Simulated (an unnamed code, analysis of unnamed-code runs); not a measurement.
# Li2O (Fm-3m):V_O (F centre), energy along the line between two charge states (+1/0)

Aim: the energy curves of two charge states of V_O (F centre) in Li2O (Fm-3m) along the line between their structures, and what follows for transitions and capture. Model: a cell of 48 host atoms with 1 O taken out, both states relaxed beforehand.

Program: the unnamed code. Level of theory: plane-wave PAW DFT, LDA; two charge states of a defect supercell on the line between their minima, with what follows for optical transitions and capture. Results are calculated unless marked as measured.

Most raw output is cut from this account.

**1. The starting structure**

The cell holds 47 atoms: 32 Li and 15 O. Its edges and angles: a = 7.784 Å, b = 7.784 Å, c = 7.784 Å, α = 109.5°, β = 109.5°, γ = 109.5°. It derives from Li2O (space group Fm-3m). Nearest the centre at fractional (0.500, 0.250, 0.250): Li11 at 2.04 Å, Li10 at 2.04 Å, Li14 at 2.04 Å, Li5 at 2.04 Å, Li26 at 2.04 Å, Li22 at 2.04 Å, Li31 at 2.04 Å, Li25 at 2.05 Å.

Known beforehand: the electronic dielectric constant, 2.93, and the static one, 6.74, computed on the host (DFPT, PBEsol, on the LDA cell), and a cell off the functional's own equilibrium shifts the ionic part.

The cell's shortest repeat is 7.8 Å.

Found beforehand by place-levels on the two relaxed states: the level (+1/0) lies 2.23 eV above the valence top of a gap of 4.96 eV (LDA).

**2. Charge 0 at its own minimum**

This point is the zero of the line: the relaxed structure of the state that holds the electron.

cc1.q0.l0/input.yaml reads:

```yaml
crystal:
  lattice:
    - [-4.49390788, 4.49390788, 4.49390788]
    - [4.49390788, -4.49390788, 4.49390788]
    - [4.49390788, 4.49390788, -4.49390788]
  atoms:
    - { symbol: Li, position: [-0.00061549828, -0.00175275087, 0.24970341821] }
    - { symbol: Li, position: [-0.00058889533, 0.24948251384, -0.00154965363] }
    - { symbol: Li, position: [0.00060061994, 0.49877299733, 0.75043530943] }
    - { symbol: Li, position: [0.00051778044, 0.74978535867, 0.49919361592] }
    - { symbol: Li, position: [0.23774758036, -0.01288145967, -0.01241445639] }
    - { symbol: Li, position: [0.24891054824, 0.24952820196, 0.74946144289] }
    - { symbol: Li, position: [0.25079396666, 0.50076311398, 0.50098857296] }
    - { symbol: Li, position: [0.24879596115, 0.74903633488, 0.24981612529] }
    - { symbol: Li, position: [0.49994231187, -0.00166409496, 0.74927437844] }
    - { symbol: Li, position: [0.4998053749, 0.24940198445, 0.51179657422] }
    - { symbol: Li, position: [0.49998597198, 0.51147398093, 0.24987822293] }
    - { symbol: Li, position: [0.50015813248, 0.74907137283, -0.00128822811] }
    - { symbol: Li, position: [0.75125276826, 0.00037900726, 0.50112244747] }
    - { symbol: Li, position: [0.76222007883, 0.24955974388, 0.25007018245] }
    - { symbol: Li, position: [0.75101570894, 0.50058803654, 0.00063682623] }
    - { symbol: Li, position: [0.74921324482, 0.75014112938, 0.75035876363] }
    - { symbol: Li, position: [-0.00022982871, 0.00011090611, 0.74950917119] }
    - { symbol: Li, position: [0.0004983009, 0.24954487551, 0.50078900983] }
    - { symbol: Li, position: [0.00030677523, 0.50034903027, 0.24975708986] }
    - { symbol: Li, position: [-0.00051430909, 0.74908189223, 0.00036942994] }
    - { symbol: Li, position: [0.24893301687, -0.00150377247, 0.4991254038] }
    - { symbol: Li, position: [0.23697915901, 0.24932809758, 0.24961270541] }
    - { symbol: Li, position: [0.24914773852, 0.49889498348, -0.00108395452] }
    - { symbol: Li, position: [0.25079728478, 0.74914836815, 0.74957487067] }
    - { symbol: Li, position: [0.49999381701, -0.01337864184, 0.24982961719] }
    - { symbol: Li, position: [0.49996586404, 0.24930773327, -0.01284307354] }
    - { symbol: Li, position: [0.50001133566, 0.50043265917, 0.75008303622] }
    - { symbol: Li, position: [0.49996398097, 0.74981532115, 0.50063359425] }
    - { symbol: Li, position: [0.7494032518, -0.00123596388, -0.00098271474] }
    - { symbol: Li, position: [0.75078896975, 0.24954683666, 0.75010401828] }
    - { symbol: Li, position: [0.76288672353, 0.51232830705, 0.51282605669] }
    - { symbol: Li, position: [0.75099539029, 0.74986239644, 0.25008302045] }
    - { symbol: O, position: [-0.00179300756, -0.00136381121, -0.00108249175] }
    - { symbol: O, position: [-9.308e-06, 0.24948293559, 0.74982725712] }
    - { symbol: O, position: [0.00182399393, 0.50038758704, 0.5008092972] }
    - { symbol: O, position: [-7.228393e-05, 0.74946986477, 0.24983936645] }
    - { symbol: O, position: [0.24912982077, -0.00142069857, 0.7480597807] }
    - { symbol: O, position: [0.249073956, 0.24951869057, 0.50061321379] }
    - { symbol: O, position: [0.2490509517, 0.50030960704, 0.24981699137] }
    - { symbol: O, position: [0.2491704739, 0.74773987894, -0.000990506] }
    - { symbol: O, position: [0.49997811197, -0.00137824939, 0.50066654094] }
    - { symbol: O, position: [0.50000138896, 0.50030139202, -0.00099445076] }
    - { symbol: O, position: [0.50002787502, 0.74957844136, 0.7498417832] }
    - { symbol: O, position: [0.7508669791, -0.00141045706, 0.2498678125] }
    - { symbol: O, position: [0.75078612191, 0.2494543084, -0.00101845092] }
    - { symbol: O, position: [0.75085101785, 0.50033403163, 0.75162139993] }
    - { symbol: O, position: [0.75087213058, 0.75117092482, 0.50072721989] }
  host:
    repeats: [1, 1, 1]
    atoms:
      - { symbol: Li, position: [0.0, 0.0, 0.25] }
      - { symbol: Li, position: [0.0, 0.25, 0.0] }
      # ... 46 more atoms of the perfect host
basis:
  ecutwfc: 420
  xc_grid: 2
hamiltonian:
  xc: lda
kpoints:
  mp_grid: { grid: [1, 1, 1] }
scf:
  occupations: { method: fermi_dirac, width: 0.01 }
  max_iter: 80
output:
  forces: true
  charged_corrections:
    epsilon: 2.93
    static_epsilon: 6.74
    defect_position: [0.5, 0.25, 0.25]
  eigenvalues: true
checkpoint:
  read: "../q0.relax_smeared.run"
  write: "../cc1.q0.l0.run"
  compress: false
  write_wavefunctions: false
  write_every: 100000
```

Command:

```bash
dft run input.yaml --threads 4 --pin off --max-ram 7536MiB --backend cpu --events-out ev --progress --plain --runs-dir out
```

Wall time 0.58 s (4 threads of AMD EPYC 9R45, shared host); peak memory 0.51 GiB.

**3. The two energy curves**

To see how much energy the lattice takes up, both states are solved on one line of structures that joins their minima and runs past them.

Structures on the straight line R(λ) = R₀ + λ (R₁ − R₀), with the centre of mass held: λ = 0 is the minimum of charge 0, λ = 1 that of charge +1. Each run starts from a saved state.

One of them, charge +1, moment 1, at λ = -0.6:

cc1.qp1_M1.lm0.6/input.yaml differs from cc1.q0.l0/input.yaml in the positions (at λ = -0.6) and in:

```yaml
total_charge: 1
magnetization:
  spin_polarized: true
  initial_magnetization: 1
  spin_locking: { lock_magnetization: hard }
output:
  forces: true
  charged_corrections:
    epsilon: 2.93
    static_epsilon: 6.74
    defect_position: [0.5, 0.25, 0.25]
checkpoint:
  read: "../qp1_M1.relax_smeared.run"
  write: "../cc1.qp1_M1.lm0.6.run"
  compress: false
  write_wavefunctions: false
  write_every: 100000
```

Run time: 1.5 s. Hardware: 4 threads; peak memory 0.64 GiB; 5.2 s of CPU time.

One of them, charge 0, at λ = -0.6:

The input cc1.q0.lm0.6/input.yaml has the atoms of cc1.qp1_M1.lm0.6/input.yaml; these sections differ:

```yaml
checkpoint:
  read: "../q0.relax_smeared.run"
  write: "../cc1.q0.lm0.6.run"
  compress: false
  write_wavefunctions: false
  write_every: 100000
```

Left out against it: total_charge and magnetization.

Elapsed: 0.68 s, on 4 threads; peak memory 0.5 GiB; 2 s of CPU time.

Energies over each state's lowest point (eV):

| λ | Q (amu½ Å) | charge +1, moment 1 | charge 0 |
| --- | --- | --- | --- |
| -0.6 | -0.383 | 0.6645 | 0.0900 |
| -0.3 | -0.191 | 0.4355 | 0.0225 |
| 0 | 0.000 | 0.2557 | 0.0000 |
| 0.33 | 0.210 | 0.1138 | 0.0254 |
| 0.67 | 0.427 | 0.0274 | 0.1045 |
| 1 | 0.638 | 0.0000 | 0.2306 |
| 1.3 | 0.829 | 0.0220 | 0.3857 |
| 1.6 | 1.020 | 0.0874 | 0.5778 |

The 16 points took 17 s together, 0.8 s each at the median.

On a common scale the upper curve is charge +1 with an electron at the conduction bottom, so its minimum is set 2.73 eV (gap less level) over that of charge 0.

**4. The curves put together**

Each curve is fitted by a parabola E = ½ Ω² Q² through its own minimum; ħΩ is the phonon energy of the one effective mode and S = relaxation energy / ħΩ its Huang–Rhys factor.

ΔQ = 0.638 amu½ Å, ΔR = 0.234 Å, so the mode's mass is 7.4 amu.

```csv
state,ħΩ (meV),relaxation energy (eV),S,largest miss of the parabola (meV)
"charge +1, moment 1",72.9,0.256,3.51,5.6
charge 0,68.4,0.231,3.37,8.1
```

Move from the lower to the upper state's minimum by atom:

```csv
atom,x (Å),y (Å),z (Å),size
Li11,0.0460,-0.0460,0.0460,0.0797
Li10,0.0460,0.0470,-0.0450,0.0797
Li14,-0.0460,0.0440,0.0460,0.0785
Li5,-0.0440,-0.0460,-0.0450,0.0780
Li26,-0.0420,-0.0430,0.0430,0.0739
Li25,-0.0420,0.0420,-0.0420,0.0727
Li22,0.0430,-0.0410,-0.0420,0.0728
Li31,0.0420,0.0410,0.0420,0.0722
Li29,-0.0170,-0.0040,-0.0050,0.0182
Li30,-0.0040,0.0170,0.0040,0.0179
Li28,0.0160,0.0050,-0.0050,0.0175
Li32,-0.0050,0.0030,0.0160,0.0170
```

**5. Vertical changes of charge, corrected**

In an optical transition the ions can't follow, so only the electrons screen the change of charge; place-levels corrects the end points with that in mind.

cc1.vertical.yaml reads:

```yaml
host:
  run: host.point.run
  levels_from: { run: edges.point.run }
states: [qp1_M1.point.run, q0.point.run]
geometry_from:
  qp1_M1.point.run: qp1_M1.relax_smeared.run
  q0.point.run: q0.relax_smeared.run
  cc1.qp1_M1.l1.run: qp1_M1.relax_smeared.run
  cc1.q0.l0.run: q0.relax_smeared.run
chemical_potentials:
  O:
    energy: -552.351713
    dataset: "<sha256 of the dataset>"
epsilon: 2.93
static_epsilon: 6.74
vertical:
  - { from: cc1.qp1_M1.l1.run, to: cc1.q0.l1.run, alignment: { sites: { defect_position: [0.5, 0.25, 0.25] } } }
  - { from: cc1.q0.l0.run, to: cc1.qp1_M1.l0.run, alignment: { sites: { defect_position: [0.5, 0.25, 0.25] } } }
```

Command:

```bash
dft place-levels cc1.vertical.yaml -- --threads 4 --pin off --max-ram 7536MiB
```

Run time: 0.15 s. Hardware: 4 threads.

Vertical changes of charge, corrected (eV). The first two columns give the cost with the electron taken from or given to that edge; the vertical level is the first column, with its sign turned where an electron leaves. One-particle levels count from the valence top, with their correction in brackets; a star marks one that the program finds not clear of the host's bands.

```
charges  cost, electron at the valence top  cost, electron at the conduction bottom  correction  one-particle level, first charge  second charge
+1 to 0                               2.95                                    -2.00        0.29                      2.08 (-0.57)   3.90 (+1.16)
0 to +1                              -1.46                                     3.49        0.71                      2.54 (+0.19)   0.48 (-1.61)
```

**6. Orbitals for the electron–phonon coupling**

The coupling needs overlaps of orbitals at neighbouring structures, which the program takes from norm-conserving runs with a tight threshold. They are made at the minimum of charge 0, the less charged state, and at four steps along the line, two short and two twice as long. The cutoff is set under the files' recommended 1143 eV to save time; its effect on the coupling is not tested here.

The input cc1.nc0/input.yaml has the atoms of cc1.q0.l0/input.yaml; these sections differ:

```yaml
crystal:
  symmetry: { detect: false }
basis:
  xc_grid: 2
  ecutwfc: 820
hamiltonian:
  xc: lda
  pseudopotentials: { kind: nc }
scf:
  occupations: { method: fermi_dirac, width: 0.01 }
  max_iter: 120
  lower_state_search: "off"
  n_extra_bands: 55
  convergence: { dr2_threshold: "1.0e-12 eV" }
output:
  orbitals: { bands: [v30, c30], seedname: "../cc1.nc0" }
  eigenstates: { localisation: true }
checkpoint:
  write: "../cc1.nc0.run"
  compress: false
  write_wavefunctions: true
  write_every: 100000
```

Left out against it: crystal.host.

Command:

```bash
dft run input.yaml --threads 4 --pin off --max-ram 7536MiB --backend cpu --events-out ev --progress --plain --runs-dir out
```

Elapsed: 1.7 s, on 4 threads; peak memory 0.73 GiB.

Levels next to the filling edge (bands from 0):

```
spin  band  energy (eV)  occupation  spread over (atoms)
both    87        2.250        2.00                  9.3
both    88        2.250        2.00                  8.9
both    89        2.684        2.00                 17.7
both    90        2.684        2.00                 18.4
both    91        2.684        2.00                 17.7
both    92        5.370        2.00                 12.7
both    93        7.879        0.00                 43.0
both    94        7.879        0.00                 43.0
both    95        7.998        0.00                 42.2
both    96        9.391        0.00                 16.9
both    97        9.393        0.00                 17.5
```

The displaced runs:

| Q (amu½ Å) | outcome | energy less the first (meV) | time |
| --- | --- | --- | --- |
| -0.1917 | converged | 23.70 | 1.8 s |
| -0.0958 | converged | 6.27 | 1.6 s |
| 0.0958 | converged | 4.70 | 1.6 s |
| 0.1917 | converged | 20.20 | 1.7 s |

**7. The coupling**

The slope of the matrix element between the defect level and the band-edge states, along the line, is the coupling that drives capture.

cc1.yaml reads:

```yaml
reference: cc1.nc0.orbitals
displaced: [cc1.nc1.orbitals, cc1.nc2.orbitals, cc1.nc3.orbitals, cc1.nc4.orbitals]
states: [v8, c8]
```

Command:

```bash
dft overlap-orbitals cc1.yaml
```

The job ended after 0.09 s (4 threads).

W = d⟨defect|H|band⟩/dQ in eV amu⁻½ Å⁻¹, root mean square over the states named: the first spread-out states under and over the defect level, with partners within 0.06 eV, five at most; they need not be the host's band edges:

```csv
carrier,spin,defect level,edge states,|W|,|W| with the projectors' correction,fit error,slope of the defect level (same unit)
hole,both,v1,v2 v3 v4,2.1e-4,2.1e-4,2.6e-7,0.661
electron,both,v1,c1 c2,2.0e-5,2.3e-5,2.2e-7,0.661
```

(Continued in part 2 of 2.)

[Logs are printed without paths, hosts, clocks, repeated set-up lines and the standing remarks that a program may print on its own settings, such as how far it seeks lower states.]

[Hosts, paths, dates, database ids (printed as entryN), source tags and the programs' standing remarks are cut or masked in the printed files.]

[For some hosts the program warned that the k-mesh of the response run may be too coarse for force constants and the static dielectric constant; such warnings are not shown here.]
